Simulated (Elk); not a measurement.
# Optical spectrum of BaS, level by level, part 2 of 2

Aim: to see which settings the spectrum of BaS depends on, and what each costs.

Elk 11.2.3 (patched build); DFT, LDA, all-electron APW+lo, Dirac cores, scalar-relativistic bands, independent-particle optical response without local fields.

So far. Step 8 (Ground state with TB-mBJ): With TB-mBJ the gap on the mesh is 3.24 eV, against 2.05 eV in the first ground state. Step 9 (Functional TB-mBJ): ε∞ goes from 5.43 to 4.17, the main peak goes from 5.96 to 7.15 eV and the centre of weight of the strongest loss peak goes from 10.9 to 11.2 eV, at 4.8 times the base run's time with the bands' step included (this step alone took 1.5 s, against 1.1 s).

## 10. RPA with local fields, TB-mBJ

This step: DFT, mBJ, all-electron APW+lo, Dirac cores, scalar-relativistic bands, RPA, optical limit (Elk 11.2.3 (patched build)).

The input, elk.in:

```
tasks
  320

fxctype
  1

gmaxrf
  2.0

optcomp
  1 1

xctype
  100 208 12

metagga
  .true.

nempty
  12

lorbcnd
  .true.

rgkmax
  7.0

swidth
  0.0055124

wplot
  400 100 0
  0.0 0.58799

sppath
  './'

avec
  0.000000000000 6.035312810524 6.035312810524
  6.035312810524 0.000000000000 6.035312810524
  6.035312810524 6.035312810524 0.000000000000

atoms
  2
  'Ba.in'
  1
  0.000000000000 0.000000000000 0.000000000000   0.000 0.000 0.000
  'S.in'
  1
  0.500000000000 0.500000000000 0.500000000000   0.000 0.000 0.000

ngridk
  9 9 9
```

Run with:

```sh
$ OMP_NUM_THREADS=4 elk
```

Numbers of over 12 decimals in the logs are rounded to 6 here.

Log:

```text
┌─────────────────────────────────┐
│ Elk code version 11.2.3 started │
└─────────────────────────────────┘

Info(readinput): parameters set by metagga option
 lmaxi : 2
 gmaxvr :    16.00000000
 nrmtscf :    3.000000000
 msmgmt : 4
 epspot :    1000000.000
 epsengy :   0.1000000000E-05
 rminall :   0.1000000000E-04

┌────────────────────┐
│ Current task : 320 │
└────────────────────┘

Info(tddftlr):
 Dielectric tensor written to EPSILON_TDDFT_ij.OUT
 Inverse written to EPSINV_TDDFT_ij.OUT
 Macroscopic part written to EPSM_TDDFT_ij.OUT
 for components
  i = 1, j = 1

 Faraday angle parameters Δδ and Δβ written to FARADAY.OUT
 MOKE Kerr angle written to KERR_TDDFT.OUT
 Magnetic linear dichroism (MLD) spectrum written to MLD.OUT

 Note that the q-vector is zero and therefore the head of the
 tensor is a 3 × 3 matrix and the wings are 3 × ngrf matrices

┌──────────────────┐
│ Elk code stopped │
└──────────────────┘
```

Run time: 5.4 min. Hardware: 4 threads of Arm Neoverse V1, shared host; peak memory 0.18 GiB; 21 min of CPU time.

Read-outs, printed or worked out from the files:

```
electronic dielectric constant ε∞, mean over x, y and z (by symmetry where fewer were run) : 3.499
main peak of Im epsilon, first axis                                                        : 7.201 eV
centre of weight of the strongest loss peak in the window                                  : 11.79 eV
```

TB-mBJ gaps from this build of Elk lie 0.1 to 0.25 eV off published all-electron values in test cases.

The runs together. The Im ε by photon energy; read off at these points:

```tsv
photon energy (eV)	functional TB-mBJ	RPA with local fields, TB-mBJ
0.00	0	-
0.50	0.0108	0.00783
1.00	0.0228	0.0165
1.50	0.0377	0.0271
2.00	0.0590	0.0420
2.50	0.0964	0.0673
3.00	0.205	0.139
3.50	0.780	0.499
4.00	1.37	0.858
4.50	1.93	1.17
5.00	2.34	1.50
5.50	3.36	2.30
6.00	6.05	4.29
6.50	6.31	4.72
7.00	6.94	5.59
7.16	7.64	6.56
7.20	7.50	6.67
7.50	5.46	5.18
8.00	4.45	4.40
8.50	3.12	3.07
9.00	1.97	1.80
9.50	1.95	1.55
10.00	2.29	1.74
10.50	1.61	1.65
11.00	1.08	1.14
11.50	0.867	1.12
12.00	0.554	0.715
12.50	0.589	0.526
13.00	1.18	0.521
13.50	1.53	0.681
14.00	1.22	0.787
14.50	1.51	0.696
15.00	1.79	0.756
15.50	1.98	0.824
```

Against “functional TB-mBJ”: ε∞ goes from 4.17 to 3.50, the main peak goes from 7.15 to 7.20 eV and the centre of weight of the strongest loss peak goes from 11.2 to 11.8 eV, at 9.2 times that run's time with the bands' step included (this step alone took 5.4 min, against 1.5 s).

## 11. Bootstrap kernel, TB-mBJ

This step: DFT, mBJ, all-electron APW+lo, Dirac cores, scalar-relativistic bands, linear-response TDDFT with the bootstrap kernel, optical limit (Elk 11.2.3 (patched build)).

elk.in, as its differences from that of step 10:

```diff
@@ -4,3 +4,3 @@
 fxctype
-  1
+  210
```

Run with:

```sh
$ OMP_NUM_THREADS=4 elk
```

Log:

```text
┌─────────────────────────────────┐
│ Elk code version 11.2.3 started │
└─────────────────────────────────┘

Info(readinput): parameters set by metagga option
 lmaxi : 2
 gmaxvr :    16.00000000
 nrmtscf :    3.000000000
 msmgmt : 4
 epspot :    1000000.000
 epsengy :   0.1000000000E-05
 rminall :   0.1000000000E-04

┌────────────────────┐
│ Current task : 320 │
└────────────────────┘
Info(tddftlr): done 10 bootstrap iterations
 head of matrix v⁻¹⸍² f_xc v⁻¹⸍² :   0.1892628109
  multiplied by -4π gives α :   -2.378346626

Info(tddftlr):
 Dielectric tensor written to EPSILON_TDDFT_ij.OUT
 Inverse written to EPSINV_TDDFT_ij.OUT
 Macroscopic part written to EPSM_TDDFT_ij.OUT
 for components
  i = 1, j = 1

 Faraday angle parameters Δδ and Δβ written to FARADAY.OUT
 MOKE Kerr angle written to KERR_TDDFT.OUT
 Magnetic linear dichroism (MLD) spectrum written to MLD.OUT

 Note that the q-vector is zero and therefore the head of the
 tensor is a 3 × 3 matrix and the wings are 3 × ngrf matrices

┌──────────────────┐
│ Elk code stopped │
└──────────────────┘
```

The job ended after 5.4 min (4 threads; peak memory 0.18 GiB; 21 min of CPU time).

Read-outs, printed or worked out from the files:

```
electronic dielectric constant ε∞, mean over x, y and z (by symmetry where fewer were run) : 3.976
main peak of Im epsilon, first axis                                                        : 5.896 eV
centre of weight of the strongest loss peak in the window                                  : 11.37 eV
```

TB-mBJ gaps from this build of Elk lie 0.1 to 0.25 eV off published all-electron values in test cases.

The runs together. Im ε against photon energy; read off at these points:

```tsv
photon energy (eV)	RPA with local fields, TB-mBJ	bootstrap kernel, TB-mBJ
0.50	0.00783	0.0112
1.00	0.0165	0.0237
1.50	0.0271	0.0394
2.00	0.0420	0.0622
2.50	0.0673	0.103
3.00	0.139	0.223
3.50	0.499	0.862
4.00	0.858	1.47
4.50	1.17	2.07
5.00	1.50	2.75
5.50	2.30	4.51
5.88	3.97	7.05
6.00	4.29	6.80
6.50	4.72	6.37
7.00	5.59	6.30
7.20	6.67	5.88
7.50	5.18	4.13
8.00	4.40	3.19
8.50	3.07	2.26
9.00	1.80	1.47
9.50	1.55	1.36
10.00	1.74	1.59
10.50	1.65	1.47
11.00	1.14	1.03
11.50	1.12	0.996
12.00	0.715	0.617
12.50	0.526	0.476
13.00	0.521	0.520
13.50	0.681	0.716
14.00	0.787	0.811
14.50	0.696	0.749
15.00	0.756	0.852
15.50	0.824	0.945
```

Against “RPA with local fields, TB-mBJ”: ε∞ goes from 3.50 to 3.98, the main peak, at 7.20 eV before, now lies at 5.90 eV (another peak of like height takes the lead) and the centre of weight of the strongest loss peak goes from 11.8 to 11.4 eV, at about the same cost with the bands' step included (this step alone took 5.4 min, against 5.4 min).

## 12. Ground state with TB-mBJ and spin-orbit coupling

This step: DFT, mBJ, all-electron APW+lo, Dirac cores, scalar-relativistic bands with second-variational spin-orbit coupling, ground state (Elk 11.2.3 (patched build)).

elk.in, as its differences from that of step 11:

```diff
@@ -1,12 +1,4 @@
 tasks
-  320
-
-fxctype
-  210
-
-gmaxrf
-  2.0
-
-optcomp
-  1 1
+  1
+  120
 
@@ -27,8 +19,16 @@
 
+spinorb
+  .true.
+
+cmagz
+  .true.
+
 swidth
-  0.0055124
+  0.0018375
 
-wplot
-  400 100 0
-  0.0 0.58799
+maxscl
+  100
+
+epsengy
+  1e-05
```

Run with:

```sh
$ OMP_NUM_THREADS=4 elk
```

Log:

```text
3
  species : 2 (S)
   atom 1                    :  -0.6602152646E-24
 total in muffin-tins        :  -0.1986537958E-23
 total moment                :  -0.1803934233E-23

Tran-Blaha '09 constant c :    1.258246166

RMS change in Kohn-Sham potential (target) :   0.5239044676     (   1000000.000    )
Absolute change in total energy (target)   :   0.4987585380E-03 (  0.1000000000E-04)

[... 12 loops left out ...]

┌──────────────────┐
│ Loop number : 15 │
└──────────────────┘

Energies :
 Fermi                       :     0.184955
[...]
total in muffin-tins        :    68.32179706
 total calculated charge     :    72.00001544
 total charge                :    72.00000000
 error                       :   0.1543871296E-04

Moments :
 interstitial                :   0.1146644295E-22
 muffin-tins
  species : 1 (Ba)
   atom 1                    :   0.2917063075E-23
  species : 2 (S)
   atom 1                    :   0.2259046241E-24
 total in muffin-tins        :   0.3142967699E-23
 total moment                :   0.1460941065E-22

Tran-Blaha '09 constant c :    1.258082117

┌──────────────────────────────┐
│ Self-consistent loop stopped │
└──────────────────────────────┘

Wrote STATE.OUT
[key lines of the parts left out:]
total energy                :     -8314.4023028507
```

Elapsed: 2.1 min, on 4 threads; peak memory 0.54 GiB; 7.4 min of CPU time.

This step gave:

* Fermi energy: 5.033 eV
* gap on the k-mesh: 3.190 eV
* direct gap on the mesh: 3.240 eV
* total moment: 1.46e-23 μB

With TB-mBJ and spin-orbit coupling the gap on the mesh is 3.19 eV, against 2.05 eV in the first ground state.

## 13. Spin-orbit coupling, TB-mBJ

Spin-orbit coupling splits p, d and f bands, most on heavy atoms, and doubles the states to solve for.

This step: DFT, mBJ, all-electron APW+lo, Dirac cores, scalar-relativistic bands with second-variational spin-orbit coupling, independent-particle optical response without local fields (Elk 11.2.3 (patched build)).

elk.in, as its differences from that of step 12:

```diff
@@ -1,4 +1,6 @@
 tasks
-  1
-  120
+  121
+
+optcomp
+  1 1
 
@@ -26,9 +28,7 @@
 swidth
-  0.0018375
+  0.0055124
 
-maxscl
-  100
-
-epsengy
-  1e-05
+wplot
+  400 100 0
+  0.0 0.58799
```

Run with:

```sh
$ OMP_NUM_THREADS=4 elk
```

Log:

```text
┌─────────────────────────────────┐
│ Elk code version 11.2.3 started │
└─────────────────────────────────┘

Info(readinput): parameters set by metagga option
 lmaxi : 2
 gmaxvr :    16.00000000
 nrmtscf :    3.000000000
 msmgmt : 4
 epspot :    1000000.000
 epsengy :   0.1000000000E-05
 rminall :   0.1000000000E-04

┌────────────────────┐
│ Current task : 121 │
└────────────────────┘

Warning(chksvso): spin-orbit splittings by the second variation are low [figures from our tests cut]: local-orbitals by j (lorbdm 7 and 8, zora) mend levels alone

Info(dielectric):
 dielectric tensor written to EPSILON_ij.OUT
 optical conductivity written to SIGMA_ij.OUT
 for components
  i = 1, j = 1

┌──────────────────┐
│ Elk code stopped │
└──────────────────┘
```

Elapsed: 4 s, on 4 threads; peak memory 0.07 GiB.

This step gave:

| Item | Value |
| --- | --- |
| electronic dielectric constant ε∞, mean over x, y and z (by symmetry where fewer were run) | 4.181 |
| main peak of Im epsilon, first axis | 7.134 eV |
| centre of weight of the strongest loss peak in the window | 11.14 eV |

TB-mBJ gaps from this build of Elk lie 0.1 to 0.25 eV off published all-electron values in test cases.

The runs together. Table of Im ε by photon energy; read off at these points:

```tsv
photon energy (eV)	functional TB-mBJ	spin-orbit coupling, TB-mBJ
0.00	0	0
0.50	0.0108	0.0109
1.00	0.0228	0.0230
1.50	0.0377	0.0381
2.00	0.0590	0.0597
2.50	0.0964	0.0981
3.00	0.205	0.216
3.50	0.780	0.837
4.00	1.37	1.41
4.50	1.93	1.96
5.00	2.34	2.37
5.50	3.36	3.43
6.00	6.05	5.93
6.50	6.31	6.37
7.00	6.94	7.02
7.12	7.58	7.56
7.16	7.64	7.53
7.50	5.46	5.39
8.00	4.45	4.48
8.50	3.12	3.10
9.00	1.97	1.98
9.50	1.95	1.97
10.00	2.29	2.29
10.50	1.61	1.58
11.00	1.08	1.07
11.50	0.867	0.854
12.00	0.554	0.563
12.50	0.589	0.599
13.00	1.18	1.22
13.50	1.53	1.62
14.00	1.22	1.39
14.50	1.51	1.72
15.00	1.79	1.82
15.50	1.98	1.76
```

Against “functional TB-mBJ”: ε∞ goes from 4.17 to 4.18, the main peak goes from 7.15 to 7.13 eV and the centre of weight of the strongest loss peak goes from 11.2 to 11.1 eV, at 3.3 times that run's time with the bands' step included (this step alone took 4 s, against 1.5 s).

## 14. The ladder

Times include the step that made the bands; memory is that of the last step alone.

Times are for 4 threads of Arm Neoverse V1, shared host. The series side by side:

```tsv
no.	run	electronic dielectric constant ε∞, mean over x, y and z (by symmetry where fewer were run)	main peak of Im epsilon, first axis (eV)	centre of weight of the strongest loss peak in the window (eV)	time	memory (GiB)
1	independent particles	5.433	5.961	10.90	8.3 s	0.04
2	RPA with local fields	4.640	6.742	11.35	3.3 min	0.15
3	bootstrap kernel	5.195	5.938	11.21	3.4 min	0.15
4	functional PBE	5.104	6.105	11.00	11 s	0.04
5	functional TB-mBJ	4.168	7.152	11.20	39 s	0.06
6	RPA with local fields, TB-mBJ	3.499	7.201	11.79	6.1 min	0.18
7	bootstrap kernel, TB-mBJ	3.976	5.896	11.37	6 min	0.18
8	spin-orbit coupling, TB-mBJ	4.181	7.134	11.14	2.1 min	0.07
```

## 15. Outcome

- electronic dielectric constant ε∞, mean over x, y and z (by symmetry where fewer were run) (independent particles): 5.43
- main peak of Im epsilon, first axis: 5.96 eV
- centre of weight of the strongest loss peak in the window, first axis: 10.9 eV

ε∞ moves most in “RPA with local fields, TB-mBJ” (-36 %), “bootstrap kernel, TB-mBJ, local fields included” (-27 %) and “functional TB-mBJ” (-23 %). It changes by under 1 % in “spin-orbit coupling, TB-mBJ, against functional TB-mBJ”. On the mesh the gap is 2.05 eV and the least direct gap 2.16 eV, so on this mesh the band edges lie at different points. With PBE the gap on the mesh is 2.26 eV, against 2.05 eV in the first ground state. With TB-mBJ the gap on the mesh is 3.24 eV, against 2.05 eV in the first ground state. With TB-mBJ and spin-orbit coupling the gap on the mesh is 3.19 eV, against 2.05 eV in the first ground state. Across the runs of step 14 the electronic dielectric constant ε∞, mean over x, y and z (by symmetry where fewer were run) runs from 3.50 (RPA with local fields, TB-mBJ) to 5.43 (independent particles), while the wall time spans a factor of 44. In the base spectrum excitons and phonon-assisted transitions are missing, and so are local fields; LDA gaps are as a rule too small, which pulls the onset down and ε∞ up. Long-range and bootstrap kernels model the attraction of electron and hole only roughly. Spin-orbit coupling is left out of the base run although heavy atoms are present. The sum runs over mesh points, so small or evenly spaced maxima can still be ripples of the mesh.

[Machine, clock and banner lines and Python warnings are left out of the logs.]

[Logs are printed without paths, hosts, clocks, repeated set-up lines and the standing remarks that a program may print on its own settings, such as how far it seeks lower states.]

[Hosts, paths, dates, database ids (printed as entryN), source tags and the programs' standing remarks are cut or masked in the printed files.]
